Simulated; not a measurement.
**KF (Fm-3m): H_F, q = −1**

One charge state (−1) of a hydrogen on a lattice site in KF (Fm-3m), run in a cell of 54 host atoms with 1 F taken out and 1 H put in.

Main program and level: unnamed code; plane-wave PAW DFT, PBEsol and HSE06; relaxation and single points of a defect supercell at fixed charge in a uniform background.

### Step 1. Starting point

The cell holds 54 atoms: 27 K, 26 F and 1 H. Cell: a = 11.262 Å, b = 11.262 Å, c = 11.262 Å, α = 60.0°, β = 60.0°, γ = 60.0°. It derives from KF (space group Fm-3m). Nearest the centre at fractional (0.500, 0.500, 0.500): H28 at 0.00 Å, K29 at 2.65 Å, K35 at 2.65 Å, K51 at 2.65 Å, K47 at 2.65 Å, K45 at 2.65 Å, K33 at 2.65 Å, F12 at 3.75 Å. The cell carries charge −1.

Coordinates:

```xyz
54
Lattice="0.0000 7.9632 7.9632 7.9632 0.0000 7.9632 7.9632 7.9632 0.0000" Properties=species:S:1:pos:R:3 pbc="T T T"
K     0.0000    0.0000    0.0000
F     2.6544    2.6544    2.6544
K     2.6544    2.6544    0.0000
F     5.3088    5.3088    2.6544
K     5.3088    5.3088    0.0000
F     7.9632    7.9632    2.6544
K     2.6544    0.0000    2.6544
F     5.3088    2.6544    5.3088
K     5.3088    2.6544    2.6544
F     7.9632    5.3088    5.3088
K     7.9632    5.3088    2.6544
F    10.6177    7.9632    5.3088
K     5.3088    0.0000    5.3088
F     7.9632    2.6544    7.9632
K     7.9632    2.6544    5.3088
F    10.6177    5.3088    7.9632
K    10.6177    5.3088    5.3088
F    13.2721    7.9632    7.9632
K     0.0000    2.6544    2.6544
F     2.6544    5.3088    5.3088
K     2.6544    5.3088    2.6544
F     5.3088    7.9632    5.3088
K     5.3088    7.9632    2.6544
F     7.9632   10.6177    5.3088
K     2.6544    2.6544    5.3088
F     5.3088    5.3088    7.9632
K     5.3088    5.3088    5.3088
H     7.9632    7.9632    7.9632
K     7.9632    7.9632    5.3088
F    10.6177   10.6177    7.9632
K     5.3088    2.6544    7.9632
F     7.9632    5.3088   10.6177
K     7.9632    5.3088    7.9632
F    10.6177    7.9632   10.6177
K    10.6177    7.9632    7.9632
F    13.2721   10.6177   10.6177
K     0.0000    5.3088    5.3088
F     2.6544    7.9632    7.9632
K     2.6544    7.9632    5.3088
F     5.3088   10.6177    7.9632
K     5.3088   10.6177    5.3088
F     7.9632   13.2721    7.9632
K     2.6544    5.3088    7.9632
F     5.3088    7.9632   10.6177
K     5.3088    7.9632    7.9632
F     7.9632   10.6177   10.6177
K     7.9632   10.6177    7.9632
F    10.6177   13.2721   10.6177
K     5.3088    5.3088   10.6177
F     7.9632    7.9632   13.2721
K     7.9632    7.9632   10.6177
F    10.6177   10.6177   13.2721
K    10.6177   10.6177   10.6177
F    13.2721   13.2721   13.2721
```

Known beforehand: the electronic dielectric constant, 2.02, and the static one, 6.21, from a response run on this crystal (DFPT, PBEsol) at that run's own cell.

The cell's shortest repeat is 11.3 Å.

The run is spin-polarised, with the moment locked to 1 μB.

### Step 2. Geometry, PBEsol

Each atom starts 0.05 Å or so off its site in a random direction: a symmetric start keeps its symmetry, and would miss off-centre moves and Jahn–Teller distortions. Forces are taken at one point at (¼, ¼, ¼). The cell holds 1 electron more than the neutral one, with a uniform background that keeps it neutral on the whole. The electron count is odd, so at least one spin is unpaired; this run locks the moment at 1 μB.

File qm1_M1.relax/input.yaml:

```yaml
crystal:
  lattice:
    - [0.0, 2.6544134, 2.6544134]
    - [2.6544134, 0.0, 2.6544134]
    - [2.6544134, 2.6544134, 0.0]
  atoms:
    - { symbol: K, position: [0.0, 0.0, 0.0] }
    - { symbol: F, position: [0.5, 0.5, 0.5] }
  supercell: [3, 3, 3]
  defects: [{ substitution: { at: 27, symbol: H } }]
total_charge: -1
basis:
  ecutwfc: 420
  xc_grid: 2
hamiltonian:
  xc: pbesol
  pseudopotentials: { kind: paw, paw: { folder: soft_1 }, xc_functional: pbe }
kpoints:
  mp_grid: { grid: [1, 1, 1], shift: [0.25, 0.25, 0.25] }
magnetization:
  spin_polarized: true
  initial_magnetization: 1
  spin_locking: { lock_magnetization: hard }
scf:
  occupations: { method: fixed }
  max_iter: 80
output:
  forces: true
  charged_corrections:
    epsilon: 2.02
    static_epsilon: 6.21
    defect_position: [0.5, 0.5, 0.5]
relax:
  f_tol: 0.02
  max_steps: 60
  random_displacement: { amplitude: 0.05, seed: 1190 }
checkpoint:
  write: "../qm1_M1.relax.run"
  compress: false
  write_wavefunctions: true
  write_every: 100000
```

Run with:

```sh
$ dft run input.yaml --threads 4 --pin off --max-ram 14131MiB --backend cpu --events-out ev --progress --plain --runs-dir out
```

Numbers of over 12 decimals in the logs are rounded to 6 here.

The log of the run:

```text
[... repeated set-up lines and file paths are left out, and long positions are rounded to six places ...]
Engine: dft, aarch64-unknown-linux-gnu
Pseudopotentials: kind: paw
Pseudopotential: K, paw, valence charge 9, recommended cutoff 420 eV (normal), soft_1/K.paw
Pseudopotential: F, paw, valence charge 7, recommended cutoff 420 eV (normal), soft_1/F.paw
Pseudopotential: H, paw, valence charge 1, recommended cutoff 420 eV (normal), soft_1/H.paw
Functional definition: PBEsol
  exchange = pbesol_x
  correlation = pbesol_c
Crystal: 54 atoms, lattice volume = 1009.949 Å³
Basis set: ecut = 420 eV, 19795 PW (Γ), exchange–correlation on 160×160×160 points (8 copies of the dense FFT grid, shifted against one another)
Bands: 268, of which v1, the nominal top of the filled ones, is band 214 counted from 1 (213 counted from 0)
Symmetry: 1 space group operations
k-points: 1
Non-local potential: K, projectors of the file, l = 0: 3, l = 1: 2, l = 2: 2
Non-local potential: F, projectors of the file, l = 0: 2, l = 1: 2, l = 2: 1
Non-local potential: H, projectors of the file, l = 0: 2, l = 1: 1
PAW form: soft (Blöchl's): semilocal exchange-correlation on the pseudo side does not see the compensation charge
PAW frozen core: K, regenerated for the run's functional, and the local potential with it (the file was generated under x = pbe(κ = 0.804, μ = 0.219515), c = pbe(β = 0.066725))
PAW frozen core: F, regenerated for the run's functional, and the local potential with it (the file was generated under x = pbe(κ = 0.804, μ = 0.219515), c = pbe(β = 0.066725))
PAW one-centre angular grid: K, 110 points (default); XC on 64 Gauss nodes
PAW one-centre angular grid: F, 110 points (default); XC on 64 Gauss nodes
PAW one-centre angular grid: H, 110 points (default); XC on 64 Gauss nodes
Initial density: superposition of atomic densities (chi_scale 0.1, normalization cell, long waves kept (reshape's long-wave potential 0.44 eV rms))
Starting moments: Σ|m| = 1 μB on 54 of 54 sites
Initial wavefunctions: pseudopotential atomic-orbital guess
Functional: x = pbesol(κ = 0.804, μ = 0.123457), c = pbesol(β = 0.046)
SCF iter   1: F=—  HF=-61925.183126 eV  |F-HF|=—  |Δ(HF+E_count)|=         —  Δρ=1.16e-1 (↑1.16e-1 ↓1.15e-1)  dr2=4.87e2  dr2_m=4.02e-2  M=1.000 μB ∫|m|=1.027 μB  β_m=0.30  ethr=3.10e-3  ⟨swp⟩=5.0  Hψ=1562  notcnv=0  defer=102
preconditioner: auto → Resta (q_TF=auto, 2.364 Å⁻¹)  ε∞=3.3  [insulator: Δε(μ)=0.191 eV  Ē_g=14.945 eV  n_scr=228 (ndim 8)  ℏωp=22.6 eV  f_vac=0.000  ε∞_Penn≈3.3]
spin=Collinear: Resta preconditioning applied to the charge; magnetization (m = ρ↑ − ρ↓) channel mixes plain (no charge-response kernel on spin).
SCF iter   2: F=—  HF=-61827.121071 eV  |F-HF|=—  |Δ(HF+E_count)|=    9.81e1  Δρ=1.92e-2 (↑1.86e-2 ↓1.92e-2)  dr2=2.18e1  dr2_m=7.10e-3  M=1.000 μB ∫|m|=1.005 μB  β_m=0.32  ethr=3.10e-3  ⟨swp⟩=4.0  Hψ=1456  notcnv=0  defer=102
SCF iter   3: F=—  HF=-61822.771008 eV  |F-HF|=—  |Δ(HF+E_count)|=    4.35e0  Δρ=1.27e-2 (↑1.20e-2 ↓1.27e-2)  dr2=8.54e0  dr2_m=4.74e-3  M=1.000 μB ∫|m|=1.009 μB  β_m=0.61  ethr=3.10e-3  ⟨swp⟩=3.0  Hψ=1007  notcnv=0  defer=101
SCF iter   4: F=—  HF=-61820.766615 eV  |F-HF|=—  |Δ(HF+E_count)|=    2.00e0  Δρ=4.08e-3 (↑3.93e-3 ↓4.08e-3)  dr2=4.48e-1  dr2_m=3.20e-4  M=1.000 μB ∫|m|=1.028 μB  β_m=0.71  ethr=2.00e-3  ⟨swp⟩=3.5  Hψ=1012  notcnv=0  defer=104
SCF iter   5: F=—  HF=-61820.880020 eV  |F-HF|=—  |Δ(HF+E_count)|=   1.13e-1  Δρ=2.57e-3 (↑2.54e-3 ↓2.57e-3)  dr2=1.70e-1  dr2_m=5.58e-5  M=1.000 μB ∫|m|=1.036 μB  β_m=0.63  ethr=1.05e-4  ⟨swp⟩=4.5  Hψ=956  notcnv=0  defer=105
SCF iter   6: F=—  HF=-61820.877687 eV  |F-HF|=—  |Δ(HF+E_count)|=   2.33e-3  Δρ=4.30e-4 (↑4.30e-4 ↓4.22e-4)  dr2=7.87e-3  dr2_m=1.09e-5  M=1.000 μB ∫|m|=1.040 μB  β_m=0.82  ethr=3.98e-5  ⟨swp⟩=2.0  Hψ=949  notcnv=0  defer=105
SCF iter   7: F=—  HF=-61820.892508 eV  |F-HF|=—  |Δ(HF+E_count)|=   1.48e-2  Δρ=1.13e-4 (↑1.13e-4 ↓1.11e-4)  dr2=7.05e-4  dr2_m=1.72e-6  M=1.000 μB ∫|m|=1.042 μB  β_m=0.91  ethr=1.84e-6  ⟨swp⟩=3.5  Hψ=763  notcnv=0  defer=105
SCF iter   8: F=—  HF=-61820.893141 eV  |F-HF|=—  |Δ(HF+E_count)|=   6.34e-4  Δρ=6.37e-5 (↑6.37e-5 ↓6.25e-5)  dr2=1.14e-4  dr2_m=8.58e-8  M=1.000 μB ∫|m|=1.041 μB  β_m=0.85  ethr=1.65e-7  ⟨swp⟩=2.5  Hψ=813  notcnv=0  defer=105
SCF iter   9: F=—  HF=-61820.893152 eV  |F-HF|=—  |Δ(HF+E_count)|=   1.12e-5  Δρ=3.70e-5 (↑3.70e-5 ↓3.63e-5)  dr2=3.57e-5  dr2_m=2.92e-8  M=1.000 μB ∫|m|=1.041 μB  β_m=0.74  ethr=2.67e-8  ⟨swp⟩=2.0  Hψ=808  notcnv=0  defer=105
SCF iter  10: F=-61820.893152 eV  HF=-61820.893152 eV  |F-HF|=2.29e-7  |Δ(HF+E_count)|=   3.04e-7  Δρ=5.14e-6 (↑5.14e-6 ↓4.65e-6)  dr2=9.62e-7  dr2_m=7.83e-9  M=1.000 μB ∫|m|=1.041 μB  ethr=2.34e-9  ⟨swp⟩=2.0  Hψ=1354  notcnv=0
SCF 1 converged in 10 iterations: F = -61820.893152 eV  dr2 = 9.62e-7
  greatest PAW one-centre occupation: 0.987 electrons in one spin orbital (limit 2), on the K atom at site 38 (counted from 0), in its partial waves of l = 0
relax step   1: F+E_penalty+E_count = -61820.89315224 eV  Δ(F+E_penalty+E_count) = +0.000e0 eV  max|allowed force component| = 2.654e-1 eV/Å  Δτ_max = 0.0000 Å  (10 SCF iters, dr2 threshold 1.00e-5 eV, accepted)
[... the SCF cycles and remarks between the steps are left out from here to the last step ...]
relax step   2: F+E_penalty+E_count = -61820.95317723 eV  Δ(F+E_penalty+E_count) = -6.002e-2 eV  max|allowed force component| = 3.627e-1 eV/Å  Δτ_max = 0.1939 Å  (8 SCF iters, dr2 threshold 4.40e-6 eV, accepted)
relax step   3: F+E_penalty+E_count = -61821.11406382 eV  Δ(F+E_penalty+E_count) = -1.609e-1 eV  max|allowed force component| = 2.301e-2 eV/Å  Δτ_max = 0.0999 Å  (7 SCF iters, dr2 threshold 8.22e-6 eV, accepted)
SCF iter   1: F=—  HF=-61821.114842 eV  |F-HF|=—  |Δ(HF+E_count)|=         —  Δρ=3.44e-4 (↑3.44e-4 ↓3.32e-4)  dr2=3.78e-3  dr2_m=1.30e-6  M=1.000 μB ∫|m|=1.041 μB  β_m=0.30  ethr=1.18e-5  ⟨swp⟩=5.0  Hψ=962  notcnv=0  defer=104
SCF iter   2: F=—  HF=-61821.113977 eV  |F-HF|=—  |Δ(HF+E_count)|=   8.65e-4  Δρ=2.23e-4 (↑2.23e-4 ↓2.14e-4)  dr2=1.59e-3  dr2_m=5.97e-7  M=1.000 μB ∫|m|=1.041 μB  β_m=0.56  ethr=8.85e-7  ⟨swp⟩=1.0  Hψ=572  notcnv=0  defer=104
SCF iter   3: F=—  HF=-61821.113378 eV  |F-HF|=—  |Δ(HF+E_count)|=   5.99e-4  Δρ=3.24e-5 (↑3.24e-5 ↓3.23e-5)  dr2=1.87e-5  dr2_m=1.40e-8  M=1.000 μB ∫|m|=1.041 μB  β_m=0.67  ethr=3.71e-7  ⟨swp⟩=2.0  Hψ=806  notcnv=0  defer=104
SCF iter   4: F=—  HF=-61821.114818 eV  |F-HF|=—  |Δ(HF+E_count)|=   1.44e-3  Δρ=1.27e-5 (↑1.27e-5 ↓1.26e-5)  dr2=4.56e-6  dr2_m=1.17e-9  M=1.000 μB ∫|m|=1.041 μB  β_m=0.64  ethr=4.37e-9  ⟨swp⟩=2.0  Hψ=810  notcnv=0  defer=101
SCF iter   5: F=—  HF=-61821.114818 eV  |F-HF|=—  |Δ(HF+E_count)|=   6.86e-7  Δρ=3.60e-6 (↑3.59e-6 ↓3.60e-6)  dr2=6.93e-7  dr2_m=2.00e-10  M=1.000 μB ∫|m|=1.041 μB  β_m=0.70  ethr=1.07e-9  ⟨swp⟩=2.0  Hψ=808  notcnv=0  defer=101
SCF iter   6: F=-61821.114818 eV  HF=-61821.114818 eV  |F-HF|=4.06e-8  |Δ(HF+E_count)|=   4.49e-8  Δρ=1.37e-6 (↑1.35e-6 ↓1.37e-6)  dr2=5.63e-8  dr2_m=3.88e-11  M=1.000 μB ∫|m|=1.041 μB  ethr=2.34e-11  ⟨swp⟩=2.0  Hψ=1633  notcnv=0
SCF 4 converged in 6 iterations: F = -61821.114818 eV  dr2 = 5.63e-8
relax step   4: F+E_penalty+E_count = -61821.11481788 eV  Δ(F+E_penalty+E_count) = -7.541e-4 eV  max|allowed force component| = 2.691e-3 eV/Å  Δτ_max = 0.0080 Å  (6 SCF iters, accepted)
NSCF: frozen V_eff on 1 k-points
the search or the solves at the SCF's close seem to have found levels that the self-consistency loop had missed (the run counts 4). By its estimate they hold under 1e-12 electrons; where the run keeps them, the occupations were computed again with them
SCF converged after 6 iterations
Stability checked in part: among states of this total moment the steps that led to this state did not find it unstable. No probe was made; neither looks for a lower state of another moment (fixed_total_moment; see scf.lower_state_search)
Magnetization: 1.0000 μB (214.0000 up, 213.0000 down)
Absolute magnetization: 1.0457 μB (∫|ρ↑−ρ↓|, with the PAW one-centre terms)
Spin contamination: 0.0003 ħ² per cell (⟨S²⟩ above its minimum at these occupations)
Per-site moments (μB) at R_I (Å): [(0.00434167, 1.093545), (0.00273548, 1.094479), (0.00416321, 1.094007), [... 51 left out ...]
Free energy (F): -61821.114818 eV
Harris-Foulkes:  -61821.114818 eV  (|F-HF|=4.06e-8)
Internal energy: -61821.114818 eV  (E = F + TS)
E sigma→0 (E₀):  -61821.114818 eV
Fermi energy:    7.731284 (↑ 7.731284, ↓ 3.756250) eV
--- Per-component energies (eV) ---
  E_band       = -3321.736086
  E_kinetic    = 12059.895539
  E_local      = -29611.171234  (includes V_loc(G=0)·N_el)
  E_nonlocal   = 2640.163069
  E_hartree    = 10658.101166
  E_xc         = -5629.812890
  E_vxc        = -7039.042919  (∫ρ·V_xc dr)
  E_paw        = -25719.980920  (= ΣΔE_a)
  E_vpaw       = -2687.801573  (= ΣTr[D̂ρ^β])
  E_aug_tail   = 0.017102  (compensation charges beyond the density's cutoff)
  E_ewald      = -26222.343062
  E_core_change = 4.016412  (= ΣΔE_core)
  E_smearing   = -0.000000  (= −TS)
  E_closure    = 0.000000  (closes the sum)
  E_deformation_potential = -12.996011  (in the stress; not in F)
  Σ components = -61821.114818   (vs F -61821.114818, Δ=0.00e0)
--- Forces (eV/Å), atoms counted from 1 ---
  atom   1  K     -0.00037687    -0.00020381    -0.00119631
  atom   2  F      0.00115613     0.00010516    -0.00003062
  [... 9 atoms left out ...]
  atom  12  F      0.00063398    -0.00029634    -0.00024376
  [... 15 atoms left out ...]
  atom  28  H      0.00055503     0.00059298    -0.00065762
  atom  29  K      0.00037700    -0.00027817     0.00035652
  atom  30  F      0.00060890     0.00015546     0.00082474
  [... 1 atom left out ...]
  atom  32  F      0.00013534    -0.00042387     0.00096166
  atom  33  K     -0.00011853     0.00269177     0.00003647
  [... 1 atom left out ...]
  atom  35  K     -0.00130642     0.00102397     0.00018121
  [... 9 atoms left out ...]
  atom  45  K      0.00189485    -0.00011256    -0.00135024
  [... 1 atom left out ...]
  atom  47  K     -0.00045502    -0.00119943     0.00037149
  [... 3 atoms left out ...]
  atom  51  K      0.00053841     0.00084695    -0.00248854
  [... 3 atoms left out ...]
  max |Σ_I F_I| component: 1.06e-4 eV/Å
--- Charged-cell corrections in eV (Makov–Payne, q = -1.000 e, ε = 6.210) ---
  F (periodic)     = -61821.114818  (uncorrected; the corrections below are reported, never added to it)
  E_corr1          = +0.333762  (monopole, q²α_M/2εL)
  F Makov-Payne    = -61820.781056  (F + E_corr1; no measured alignment; for a localised charge, not one spread in a band: unchecked)
  no potential alignment in this run, which stands beside a crystal: run the host's input off dft write-host-input, and read the two finished runs by dft place-levels (neither reads a slab, a wire or a sheet, whose cell leaves a vacuum)
--- Band table (eV) ---
  k-point 0 ↑: bands = ["-24.4886", "-24.4429", "-24.4235", "-24.4233", [... 260 left out ...] "11.7871", "11.8752", "11.9008", "12.1372"]
  k-point 0 ↓: bands = ["-24.4827", "-24.4373", "-24.4180", "-24.4179", [... 260 left out ...] "11.8779", "11.9393", "11.9600", "12.1792"]
--- Relaxed structure (4 steps of the walk, 4 accepted, 0 SCFs on fresh bases) ---
  F+E_penalty+E_count = -61821.11481788 eV   max|allowed force component| = 2.691e-3 eV/Å
  atoms:
    - { symbol: K, position: [-0.000554, 0.000605, -0.000382] }
    - { symbol: F, position: [0.166045, 0.167126, 0.166278] }
    [... 9 atoms left out ...]
    - { symbol: F, position: [0.166376, 0.500504, 0.832753] }
    [... 15 atoms left out ...]
    - { symbol: H, position: [0.499451, 0.500603, 0.499552] }
    - { symbol: K, position: [0.330418, 0.331452, 0.668692] }
    - { symbol: F, position: [0.499248, 0.500328, 0.832821] }
    [... 1 atom left out ...]
    - { symbol: F, position: [0.499361, 0.833609, 0.166612] }
    - { symbol: K, position: [0.330269, 0.669638, 0.330550] }
    [... 1 atom left out ...]
    - { symbol: K, position: [0.330328, 0.669635, 0.668729] }
    [... 9 atoms left out ...]
    - { symbol: K, position: [0.668534, 0.331465, 0.330540] }
    [... 1 atom left out ...]
    - { symbol: K, position: [0.668460, 0.331501, 0.668749] }
    [... 3 atoms left out ...]
    - { symbol: K, position: [0.668506, 0.669707, 0.330523] }
    [... 3 atoms left out ...]
```

It took 1.7 min on 4 threads of Arm Neoverse V1, shared host; peak memory 3 GiB.

The steps of the relaxation:

```tsv
step	energy less that of the first step (eV)	largest force component (eV/Å)
1	0.0000	0.2654
2	-0.0600	0.3627
3	-0.2209	0.0230
4	-0.2217	0.0027
```

The atoms that moved most (Å, from the sites as typed, ahead of the random displacement, the mean shift of all atoms taken out):

```tsv
atom	dx	dy	dz	length
K51	0.000	-0.001	0.039	0.039
K33	0.000	-0.039	0.000	0.039
K45	-0.039	0.000	0.000	0.039
K35	0.038	0.000	0.000	0.038
K47	0.000	0.038	0.000	0.038
K29	0.000	0.000	-0.038	0.038
F26	0.004	0.003	0.002	0.005
F22	0.003	0.003	0.003	0.005
```

The largest force component ends at 0.0027 eV/Å, within the tolerance of 0.02 eV/Å. The energy fell by 0.22 eV, counted from the randomly displaced start.

Neighbours of H28 at the end:

```tsv
atom	distance (Å)
K45	2.693
K51	2.693
K29	2.693
K33	2.693
K47	2.693
K35	2.693
F26	3.748
F34	3.749
F46	3.749
F10	3.750
F44	3.750
F32	3.750
F22	3.750
F30	3.750
F16	3.751
F40	3.751
```

(Part 1 of 3 ends here.)

[Logs are printed without paths, hosts, clocks, repeated set-up lines and the standing remarks that a program may print on its own settings, such as how far it seeks lower states.]

[Hosts, paths, dates, database ids (printed as entryN), source tags and the programs' standing remarks are cut or masked in the printed files.]

[A defect's name tells the site on which it was built; relaxed atoms can leave that site.]

[For some hosts the program warned that the k-mesh of the response run may be too coarse for force constants and the static dielectric constant; such warnings are not shown here.]
